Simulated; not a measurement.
Computed results, one entry a study.

### Effective band structure of YPd3

It takes space group Pm-3m (No. 221, cubic). The conventional cell has a = 4.068 Å, b = 4.068 Å, c = 4.068 Å, α = 90.00°, β = 90.00°, γ = 90.00°. Nearest to Pd lie 8 Pd at 2.88 Å and 4 Y at 2.88 Å. Nearest to Y lie 12 Pd at 2.88 Å. Farther neighbours are not listed.

- method: DFT, LDA, plane-wave PAW, default files, scalar-relativistic
- program: unnamed code
- settings: cutoff 420 eV, 8×8×8 k-mesh, Fermi-Dirac occupations, smearing width 0.05 eV, photon energies (21.2, 40.8, 600, 1486.7, 5414.7) eV, gaussian fwhm 0.45 eV, lorentzian fwhm at zero 0.2 eV, lorentzian slope 0.05 eV per eV, sample temperature 77 K, light unpolarised, analyser angle 60 deg from the beam (unpolarised) or the polarisation (linear), emission gaussian fwhm 0.2 eV, DOS k mesh 12×12×12, DOS method tetrahedron, spectral half width 0.05 eV, supercell matrix ([-1, 1, 1], [1, -1, 1], [1, 1, -1]), primitive lattice ([0.0, 2.034, 2.034], [2.034, 0.0, 2.034], [2.034, 2.034, 0.0]) Å, paw
- cost: 1 run, 4.1 s in all on 4 threads of Intel Xeon Platinum 8488C (Sapphire Rapids), shared host (the runs of this entry)
- notes: Spin–orbit coupling is left out, which matters for the heavy atoms here.
- least gap of the main run, on its meshes and path: under 0.05 eV or none
- weight of the stored levels near the edges (6 eV each way at most) held by levels of under half a state: 41 %, in 10.5 levels a point
- strongest listed peak within 13 eV of the zero, at 1486.7 eV: 1.9 eV binding, mostly Pd 4d
- strongest listed peak within 13 eV of the zero, at 21.2 eV: 1.9 eV binding, mostly Pd 4d
- Pd 4d centre of the filled part: -2.47 eV (9.4 states an atom)

In YPd3, 32 % of the unfolded weight of the stored levels near the edges (6 eV each way at most) lies in levels of weight 0.8 or more, which follow one band of the small cell, and 41 % in levels under 0.5; close or degenerate levels can share a band's weight without a visible splitting, and the cell has no clear gap on its mesh. At 21.2 eV the valence spectrum has its highest listed peaks within 10.8 eV at 1.9 eV (Pd 4d) and 3.7 eV (Pd 4d).

[Hosts, paths, dates, database ids (printed as entryN), source tags and the programs' standing remarks are cut or masked in the printed files.]

[Maps of the electrostatic potential energy from the program leave out the sawtooth potential of an applied field or a dipole correction, so their vacuum need not be flat; work functions include it.]
